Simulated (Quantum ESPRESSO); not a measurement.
# How a distortion at fixed volume moves the moments of MnPd

How does a distortion at fixed volume change the magnetic state of MnPd?

Method: LDA; plane waves with GBRV 1.5 LDA potentials, no spin-orbit coupling, in Quantum ESPRESSO 7.5.

### 1. The starting structure

It takes space group Pm-3m (No. 221, cubic). Conventional cell: a = 3.110 Å, b = 3.110 Å, c = 3.110 Å, α = 90.00°, β = 90.00°, γ = 90.00°. Nearest to Mn lie 8 Pd at 2.69 Å. Nearest to Pd lie 8 Mn at 2.69 Å. Farther neighbours are not listed.

The cell comes from Materials Project 2023-11-01, a database of computed structures, and need not be the stable phase.

The settings of this session are cheaper than careful work needs (see the inputs), so it shows what such settings give, not the properties of the crystal.

### 2. Factor along z 0.92, ferro +

Lengths along Cartesian z scale by the factor and those normal to it by its inverse root. Atoms keep their fractional places. Seeded atoms are those given a starting moment.

The input, pw.in:

```
&CONTROL
  calculation = 'scf'
  prefix = 'pwscf'
  outdir = './tmp'
  pseudo_dir = './pseudo'
  disk_io = 'nowf'
  tprnfor = .true.
  tstress = .true.
/
&SYSTEM
  ibrav = 0
  celldm(1) = 8
  nat = 2
  ntyp = 2
  ecutwfc = 40
  ecutrho = 280
  nbnd = 24
  occupations = 'smearing'
  smearing = 'fd'
  degauss = 0.00734986
  nspin = 2
  starting_magnetization(1) = 0.2333
  starting_magnetization(2) = 0
/
&ELECTRONS
  conv_thr = 4d-09
  electron_maxstep = 150
  mixing_beta = 0.3
  diagonalization = 'paro'
/
ATOMIC_SPECIES
Mn     54.9380 mn_lda_v1.5.uspp.F.UPF
Pd    106.4200 pd_lda_v1.4.uspp.F.UPF
CELL_PARAMETERS alat
   0.7659365985279    0.0000000000000    0.0000000000000
   0.0000000000000    0.7659365985279    0.0000000000000
   0.0000000000000    0.0000000000000    0.6758877306709
ATOMIC_POSITIONS crystal
Mn      0.0000000000    0.0000000000    0.0000000000
Pd      0.5000000000    0.5000000000    0.5000000000
K_POINTS automatic
4 4 4 0 0 0
```

On the command line:

```console
$ OMP_NUM_THREADS=1 mpirun -n 2 pw.x -nk 2 -in pw.in > pw.out
```

Output:

```text
Program PWSCF v.7.5 starts

     Message from routine setup:
     using ibrav=0 with symmetry is DISCOURAGED, use correct ibrav instead

     K-points division:     npool     =       2
     Subspace diagonalization in iterative solution of the eigenvalue problem:

     bravais-lattice index     =            0
     lattice parameter (alat)  =       8.0000  a.u.
     unit-cell volume          =     203.0160 (a.u.)^3
     number of atoms/cell      =            2
     number of atomic types    =            2
     number of electrons       =        31.00
     number of Kohn-Sham states=           24
     kinetic-energy cutoff     =      40.0000  Ry
     charge density cutoff     =     280.0000  Ry
     scf convergence threshold =      4.0E-09
     mixing beta               =       0.3000
     number of iterations used =            8  plain     mixing
     Exchange-correlation=  SLA  PZ   NOGX NOGC
                           (   1   1   0   0   0   0   0)

     celldm(1)=   8.000000  celldm(2)=   0.000000  celldm(3)=   0.000000
     celldm(4)=   0.000000  celldm(5)=   0.000000  celldm(6)=   0.000000

     crystal axes: (cart. coord. in units of alat)
               a(1) = (   0.765937   0.000000   0.000000 )
               a(2) = (   0.000000   0.765937   0.000000 )
               a(3) = (   0.000000   0.000000   0.675888 )

     reciprocal axes: (cart. coord. in units 2 pi/alat)
               b(1) = (  1.305591  0.000000  0.000000 )
               b(2) = (  0.000000  1.305591  0.000000 )
               b(3) = (  0.000000  0.000000  1.479536 )

     PseudoPot. # 1 for Mn read from file:
     mn_lda_v1.5.uspp.F.UPF
     Pseudo is Ultrasoft + core correction, Zval = 15.0

     PseudoPot. # 2 for Pd read from file:
     pd_lda_v1.4.uspp.F.UPF
     Pseudo is Ultrasoft + core correction, Zval = 16.0

     atomic species   valence    mass     pseudopotential
     Mn               15.00    54.93800     Mn( 1.00)
     Pd               16.00   106.42000     Pd( 1.00)

     Starting magnetic structure
     atomic species   magnetization
     Mn              0.233
     Pd              0.000

     16 Sym. Ops., with inversion, found

   Cartesian axes

     site n.     atom                  positions (alat units)
         1        Mn     tau(   1) = (   0.0000000   0.0000000   0.0000000  )
         2        Pd     tau(   2) = (   0.3829683   0.3829683   0.3379439  )

     number of k points=    18  Fermi-Dirac smearing, width (Ry)=  0.0073
                       cart. coord. in units 2pi/alat
        k(    1) = (   0.0000000   0.0000000   0.0000000), wk =   0.0156250
        k(    2) = (   0.0000000   0.0000000   0.3698839), wk =   0.0312500
        k(    3) = (   0.0000000   0.0000000  -0.7397678), wk =   0.0156250
        k(    4) = (   0.0000000   0.3263978   0.0000000), wk =   0.0625000
        k(    5) = (   0.0000000   0.3263978   0.3698839), wk =   0.1250000
        [... 13 further k-points ...]

     Dense  grid:    16113 G-vectors     FFT dimensions: (  36,  36,  30)

     Smooth grid:     6941 G-vectors     FFT dimensions: (  25,  25,  24)

     Check: negative core charge=   -0.000035
     Generating pointlists ...
     new r_m :   0.2633 (alat units)  2.1067 (a.u.) for type    1
     new r_m :   0.2633 (alat units)  2.1067 (a.u.) for type    2

     Initial potential from superposition of free atoms

     starting charge      29.9999, renormalised to      31.0000

     negative rho (up, down):  3.896E-02 3.903E-02
     Starting wfcs are   25 randomized atomic wfcs

     Self-consistent Calculation

     iteration #  1     ecut=    40.00 Ry     beta= 0.30
     ParO style diagonalization
     ethr =  1.00E-02,  avg # of iterations =  5.7

     negative rho (up, down):  3.848E-02 3.844E-02

     total energy              =    -408.94712130 Ry
     estimated scf accuracy    <       4.09996510 Ry

     total magnetization       =     2.97 Bohr mag/cell
     absolute magnetization    =     2.99 Bohr mag/cell

     iteration #  2     ecut=    40.00 Ry     beta= 0.30
     ParO style diagonalization
     ethr =  1.00E-02,  avg # of iterations =  3.4

     negative rho (up, down):  3.905E-02 3.898E-02

     total energy              =    -409.48048144 Ry
     estimated scf accuracy    <       3.42919779 Ry

     total magnetization       =     2.75 Bohr mag/cell
     absolute magnetization    =     2.77 Bohr mag/cell

     [... further iterations left out ...]

     iteration # 12     ecut=    40.00 Ry     beta= 0.30
     ParO style diagonalization
     ethr =  1.28E-09,  avg # of iterations =  2.7

     negative rho (up, down):  3.983E-02 3.929E-02

     total energy              =    -409.96907799 Ry
     estimated scf accuracy    <       0.00000003 Ry

     total magnetization       =     4.30 Bohr mag/cell
     absolute magnetization    =     4.34 Bohr mag/cell

     iteration # 13     ecut=    40.00 Ry     beta= 0.30
     ParO style diagonalization
     ethr =  1.00E-10,  avg # of iterations =  3.0

     negative rho (up, down):  3.983E-02 3.929E-02

     Magnetic moment per site  (integrated on atomic sphere of radius R)
     atom   1 (R=0.263)  charge= 13.5301  magn=  3.8111
     atom   2 (R=0.263)  charge= 14.3544  magn=  0.3381

     End of self-consistent calculation

     [... lines left out ...]
     the Fermi energy is    16.0002 ev

!    total energy              =    -409.96907799 Ry
     estimated scf accuracy    <          3.6E-10 Ry
     smearing contrib. (-TS)   =      -0.00288511 Ry
     internal energy E=F+TS    =    -409.96619289 Ry

     The total energy is F=E-TS. E is the sum of the following terms:
     one-electron contribution =    -148.87071614 Ry
     hartree contribution      =      93.88255122 Ry
     xc contribution           =     -57.42888517 Ry
     ewald contribution        =    -297.54914280 Ry

     total magnetization       =     4.30 Bohr mag/cell
     absolute magnetization    =     4.34 Bohr mag/cell

     convergence has been achieved in  13 iterations

     negative rho (up, down):  3.983E-02 3.929E-02

     Forces acting on atoms (cartesian axes, Ry/au):

     atom    1 type  1   force =     0.00000000    0.00000000    0.00000000
     atom    2 type  2   force =     0.00000000    0.00000000    0.00000000

     Total force =     0.000000     Total SCF correction =     0.000000

     Computing stress (Cartesian axis) and pressure

     negative rho (up, down):  3.983E-02 3.929E-02
          total   stress  (Ry/bohr**3)                   (kbar)     P=     -109.00
  -0.00068557   0.00000000   0.00000000         -100.85        0.00        0.00
   0.00000000  -0.00068557   0.00000000            0.00     -100.85        0.00
   0.00000000   0.00000000  -0.00085173            0.00        0.00     -125.29

=------------------------------------------------------------------------------=
   JOB DONE.
=------------------------------------------------------------------------------=
```

Elapsed: 10 s, on 2 MPI ranks of Arm Neoverse V2, shared host; peak memory 0.17 GiB.

Spin moment in the atom's sphere by atom:

| atom | spin moment in the atom's sphere (μB) |
| --- | --- |
| Mn1 | 3.81 |
| Pd2 | 0.34 |

Numbers from this step:

| Property | Result |
| --- | --- |
| smearing term TS | 0.03925 eV |
| pressure | -10.90 GPa |
| magnetization | 4.299 μB |
| absolute magnetization | 4.337 μB |
| final state | ferromagnetic |

### 3. Factor along z 0.92, antiferro q=(0,0,1/2) +-

The wavevector q is in fractions of the reciprocal vectors of the crystal's primitive cell, as the cells of these inputs are built from it; moments change sign between cells as cos(2π q·R).

The input, pw.in:

```
&CONTROL
  calculation = 'scf'
  prefix = 'pwscf'
  outdir = './tmp'
  pseudo_dir = './pseudo'
  disk_io = 'nowf'
  tprnfor = .true.
  tstress = .true.
/
&SYSTEM
  ibrav = 0
  celldm(1) = 8
  nat = 4
  ntyp = 3
  ecutwfc = 40
  ecutrho = 280
  nbnd = 41
  occupations = 'smearing'
  smearing = 'fd'
  degauss = 0.00734986
  nspin = 2
  starting_magnetization(1) = 0.2333
  starting_magnetization(2) = -0.2333
  starting_magnetization(3) = 0
/
&ELECTRONS
  conv_thr = 8d-09
  electron_maxstep = 150
  mixing_beta = 0.3
  diagonalization = 'paro'
/
ATOMIC_SPECIES
Mn1    54.9380 mn_lda_v1.5.uspp.F.UPF
Mn2    54.9380 mn_lda_v1.5.uspp.F.UPF
Pd    106.4200 pd_lda_v1.4.uspp.F.UPF
CELL_PARAMETERS alat
   0.7659365985279    0.0000000000000    0.0000000000000
   0.0000000000000    0.7659365985279    0.0000000000000
   0.0000000000000    0.0000000000000    1.3517754613419
ATOMIC_POSITIONS crystal
Mn1     0.0000000000    0.0000000000    0.0000000000
Mn2     0.0000000000    0.0000000000    0.5000000000
Pd      0.5000000000    0.5000000000    0.2500000000
Pd      0.5000000000    0.5000000000    0.7500000000
K_POINTS automatic
4 4 2 0 0 0
```

Output:

```text
     [... lines left out ...]
Program PWSCF v.7.5 starts
     [... lines left out ...]
     number of atoms/cell      =            4
     [... lines left out ...]
     number of electrons       =        62.00
     number of Kohn-Sham states=           41
     kinetic-energy cutoff     =      40.0000  Ry
     charge density cutoff     =     280.0000  Ry
     scf convergence threshold =      8.0E-09
     [... lines left out ...]
     16 Sym. Ops., with inversion, found
     [... lines left out ...]
     number of k points=    12  Fermi-Dirac smearing, width (Ry)=  0.0073
     [... lines left out ...]
     iteration # 13     ecut=    40.00 Ry     beta= 0.30
     [... lines left out ...]
     Magnetic moment per site  (integrated on atomic sphere of radius R)
     atom   1 (R=0.263)  charge= 13.5345  magn=  3.7227
     atom   2 (R=0.263)  charge= 13.5345  magn= -3.7227
     atom   3 (R=0.263)  charge= 14.3503  magn=  0.0000
     atom   4 (R=0.263)  charge= 14.3503  magn=  0.0000
     [... lines left out ...]
     the Fermi energy is    15.9496 ev
!    total energy              =    -819.95549311 Ry
     estimated scf accuracy    <          1.4E-09 Ry
     smearing contrib. (-TS)   =      -0.00646679 Ry
     [... lines left out ...]
     total magnetization       =     0.00 Bohr mag/cell
     absolute magnetization    =     7.94 Bohr mag/cell
     convergence has been achieved in  13 iterations
     [... lines left out ...]
     Total force =     0.000007     Total SCF correction =     0.000080
     [... lines left out ...]
          total   stress  (Ry/bohr**3)                   (kbar)     P=     -133.71
     [... lines left out ...]
```

The job ended after 31 s (2 MPI ranks; peak memory 0.25 GiB).

Spin moment in the atom's sphere by atom:

| atom | spin moment in the atom's sphere (μB) |
| --- | --- |
| Mn1 | 3.72 |
| Mn2 | -3.72 |
| Pd3 | 0.00 |
| Pd4 | 0.00 |

Numbers from this step:

| Quantity | Value |
| --- | --- |
| smearing term TS | 0.08799 eV |
| pressure | -13.37 GPa |
| magnetization | 0 μB |
| absolute magnetization | 7.936 μB |
| final state | antiferromagnetic |

### 4. Factor along z 0.92, no spin polarisation

The input, pw.in:

```
&CONTROL
  calculation = 'scf'
  prefix = 'pwscf'
  outdir = './tmp'
  pseudo_dir = './pseudo'
  disk_io = 'nowf'
  tprnfor = .true.
  tstress = .true.
/
&SYSTEM
  ibrav = 0
  celldm(1) = 8
  nat = 2
  ntyp = 2
  ecutwfc = 40
  ecutrho = 280
  nbnd = 23
  occupations = 'smearing'
  smearing = 'fd'
  degauss = 0.00734986
/
&ELECTRONS
  conv_thr = 4d-09
  electron_maxstep = 150
  mixing_beta = 0.3
  diagonalization = 'paro'
/
ATOMIC_SPECIES
Mn     54.9380 mn_lda_v1.5.uspp.F.UPF
Pd    106.4200 pd_lda_v1.4.uspp.F.UPF
CELL_PARAMETERS alat
   0.7659365985279    0.0000000000000    0.0000000000000
   0.0000000000000    0.7659365985279    0.0000000000000
   0.0000000000000    0.0000000000000    0.6758877306709
ATOMIC_POSITIONS crystal
Mn      0.0000000000    0.0000000000    0.0000000000
Pd      0.5000000000    0.5000000000    0.5000000000
K_POINTS automatic
4 4 4 0 0 0
```

Output:

```text
     [... lines left out ...]
Program PWSCF v.7.5 starts
     [... lines left out ...]
     number of atoms/cell      =            2
     [... lines left out ...]
     number of electrons       =        31.00
     number of Kohn-Sham states=           23
     kinetic-energy cutoff     =      40.0000  Ry
     charge density cutoff     =     280.0000  Ry
     scf convergence threshold =      4.0E-09
     [... lines left out ...]
     16 Sym. Ops., with inversion, found
     [... lines left out ...]
     number of k points=    18  Fermi-Dirac smearing, width (Ry)=  0.0073
     [... lines left out ...]
     iteration # 14     ecut=    40.00 Ry     beta= 0.30
     [... lines left out ...]
     the Fermi energy is    15.7849 ev
!    total energy              =    -409.88590566 Ry
     estimated scf accuracy    <          1.7E-09 Ry
     smearing contrib. (-TS)   =      -0.01389269 Ry
     [... lines left out ...]
     convergence has been achieved in  14 iterations
     [... lines left out ...]
     Total force =     0.000000     Total SCF correction =     0.000000
     [... lines left out ...]
          total   stress  (Ry/bohr**3)                   (kbar)     P=     -296.01
     [... lines left out ...]
```

It took 6 s on 2 MPI ranks; peak memory 0.16 GiB.

Read from the output:

- smearing term TS: 0.1890 eV
- pressure: -29.60 GPa
- final state: non-magnetic (no spin polarisation)

### 5. Factor along z 1.08, ferro +

pw.in: that of step 4 with these lines changed.

```diff
@@ -16,3 +16,3 @@
   ecutrho = 280
-  nbnd = 23
+  nbnd = 24
   occupations = 'smearing'
@@ -20,2 +20,5 @@
   degauss = 0.00734986
+  nspin = 2
+  starting_magnetization(1) = 0.2333
+  starting_magnetization(2) = 0
 /
@@ -31,5 +34,5 @@
 CELL_PARAMETERS alat
-   0.7659365985279    0.0000000000000    0.0000000000000
-   0.0000000000000    0.7659365985279    0.0000000000000
-   0.0000000000000    0.0000000000000    0.6758877306709
+   0.7069274696474    0.0000000000000    0.0000000000000
+   0.0000000000000    0.7069274696474    0.0000000000000
+   0.0000000000000    0.0000000000000    0.7934334229615
 ATOMIC_POSITIONS crystal
```

Output:

```text
     [... lines left out ...]
Program PWSCF v.7.5 starts
     [... lines left out ...]
     number of atoms/cell      =            2
     [... lines left out ...]
     number of electrons       =        31.00
     number of Kohn-Sham states=           24
     kinetic-energy cutoff     =      40.0000  Ry
     charge density cutoff     =     280.0000  Ry
     scf convergence threshold =      4.0E-09
     [... lines left out ...]
     16 Sym. Ops., with inversion, found
     [... lines left out ...]
     number of k points=    18  Fermi-Dirac smearing, width (Ry)=  0.0073
     [... lines left out ...]
     iteration # 13     ecut=    40.00 Ry     beta= 0.30
     [... lines left out ...]
     Magnetic moment per site  (integrated on atomic sphere of radius R)
     atom   1 (R=0.263)  charge= 13.5321  magn=  3.8373
     atom   2 (R=0.263)  charge= 14.3340  magn=  0.3828
     [... lines left out ...]
     the Fermi energy is    16.1875 ev
!    total energy              =    -409.96751426 Ry
     estimated scf accuracy    <          9.2E-10 Ry
     smearing contrib. (-TS)   =      -0.00346465 Ry
     [... lines left out ...]
     total magnetization       =     4.39 Bohr mag/cell
     absolute magnetization    =     4.42 Bohr mag/cell
     convergence has been achieved in  13 iterations
     [... lines left out ...]
     Total force =     0.000000     Total SCF correction =     0.000000
     [... lines left out ...]
          total   stress  (Ry/bohr**3)                   (kbar)     P=     -112.39
     [... lines left out ...]
```

Wall time 10 s (2 MPI ranks); peak memory 0.17 GiB.

This step gave:

- smearing term TS: 0.04714 eV
- pressure: -11.24 GPa
- magnetization: 4.393 μB
- absolute magnetization: 4.421 μB
- final state: ferromagnetic
- largest moment: 3.837 μB

### 6. An input with a fault

One input was spoiled on purpose, to see how the program answers.

pw.in: that of step 5 with these lines changed.

```diff
@@ -11,3 +11,2 @@
   ibrav = 0
-  celldm(1) = 8
   nat = 2
@@ -26,3 +25,3 @@
   conv_thr = 4d-09
-  electron_maxstep = 150
+  electron_maxstep = 100
   mixing_beta = 0.3
@@ -33,6 +32,6 @@
 Pd    106.4200 pd_lda_v1.4.uspp.F.UPF
-CELL_PARAMETERS alat
-   0.7069274696474    0.0000000000000    0.0000000000000
-   0.0000000000000    0.7069274696474    0.0000000000000
-   0.0000000000000    0.0000000000000    0.7934334229615
+CELL_PARAMETERS angstrom
+   3.1101250800    0.0000000000    0.0000000000
+   0.0000000000    3.1101250800    0.0000000000
+   0.0000000000    0.0000000000    3.1101250800
 ATOMIC_POSITIONS crystal
@@ -42 +41,3 @@
 4 4 4 0 0 0
+HUBBARD {ortho-atomic}
+U Mn-6f 5.0
```

Output:

```text
     [... lines left out ...]
Program PWSCF v.7.5 starts
     [... lines left out ...]
     Error in routine determine_hubbard_occ (1):
     Mismatch between the requested and available manifolds
 %%%%%%%%%%%%%%%%%%%%%%%%%%%%%%%%%%%%%%%%%%%%%%%%%%%%%%%%%%%%%%%%%%%%%%%%%%%%%%
     stopping ...
```

Elapsed: 0.88 s, on 2 MPI ranks; peak memory 0.05 GiB.

The program refused the input before any cycle.

The program's message: “determine_hubbard_occ (1): Mismatch between the requested and available manifolds”

The fault put into the input: a U on a shell that the file lacks.

### 7. Trends

The runs not shown differ from these in the moved quantity alone.

States, by row:

| tetragonal | ferro + | antiferro q=(0,0,1/2) +- | no spin polarisation |
| --- | --- | --- | --- |
| 0.92 | ferromagnetic | antiferromagnetic | non-magnetic |
| 0.96 | ferromagnetic | antiferromagnetic | non-magnetic |
| 1 | ferromagnetic | antiferromagnetic | non-magnetic |
| 1.04 | ferromagnetic | antiferromagnetic | non-magnetic |
| 1.08 | ferromagnetic | antiferromagnetic | non-magnetic |

The largest site moment by tetragonal:

| tetragonal (factor) | ferro + (μB) | antiferro q=(0,0,1/2) +- (μB) |
| --- | --- | --- |
| 0.9200 | 3.81 | 3.72 |
| 0.9600 | 3.81 | 3.74 |
| 1.0000 | 3.80 | 3.76 |
| 1.0400 | 3.82 | 3.78 |
| 1.0800 | 3.84 | 3.79 |

Table of energy less that of the parallel start by tetragonal; values in meV a seeded atom:

| tetragonal (factor) | antiferro q=(0,0,1/2) +- | no spin polarisation |
| --- | --- | --- |
| 0.9200 | -118 | 1132 |
| 0.9600 | -88.9 | 1141 |
| 1.0000 | -39.5 | 1129 |
| 1.0400 | 9.85 | 1128 |
| 1.0800 | 35.1 | 1103 |

Energy over the lowest against tetragonal; values in meV an atom:

| tetragonal (factor) | ferro + | antiferro q=(0,0,1/2) +- | no spin polarisation |
| --- | --- | --- | --- |
| 0.9200 | 59.0 | 0 | 625 |
| 0.9600 | 80.9 | 36.5 | 651 |
| 1.0000 | 97.9 | 78.2 | 663 |
| 1.0400 | 85.6 | 90.5 | 650 |
| 1.0800 | 69.6 | 87.2 | 621 |

### 8. Summary of results

```json
{
  "moment, parallel start": "3.80 to 3.84 μB",
  "states met from these starts": "antiferromagnetic and ferromagnetic"
}
```

**Reading.** The moment of the parallel start goes from 3.81 μB at 0.92 to 3.84 μB at 1.08, by way of 3.80 μB. The net moment of the cell goes from 4.30 to 4.39 μB. The radius of the spheres follows the nearest distance, so part of the change of the site moments is the spheres'. The largest moment of the start antiferro q=(0,0,1/2) +- lies between 3.72 and 3.79 μB. The start antiferro q=(0,0,1/2) +- crosses the parallel one in energy within the series: it lies lower at 0.92, 0.96 and 1. Energies are free energies at an electronic temperature of 1160 K, which lowers moments and differences where the moments are itinerant.

[Logs and program files are shortened in this print: banners, set-up blocks, solver, clock and traceback lines can be left out without a mark of their own.]

[Logs are printed without paths, hosts, clocks, repeated set-up lines and the standing remarks that a program may print on its own settings, such as how far it seeks lower states.]

[Hosts, paths, dates, database ids (printed as entryN), source tags and the programs' standing remarks are cut or masked in the printed files.]

[Where a cell is said to come from a database of computed structures, the database is the Materials Project.]
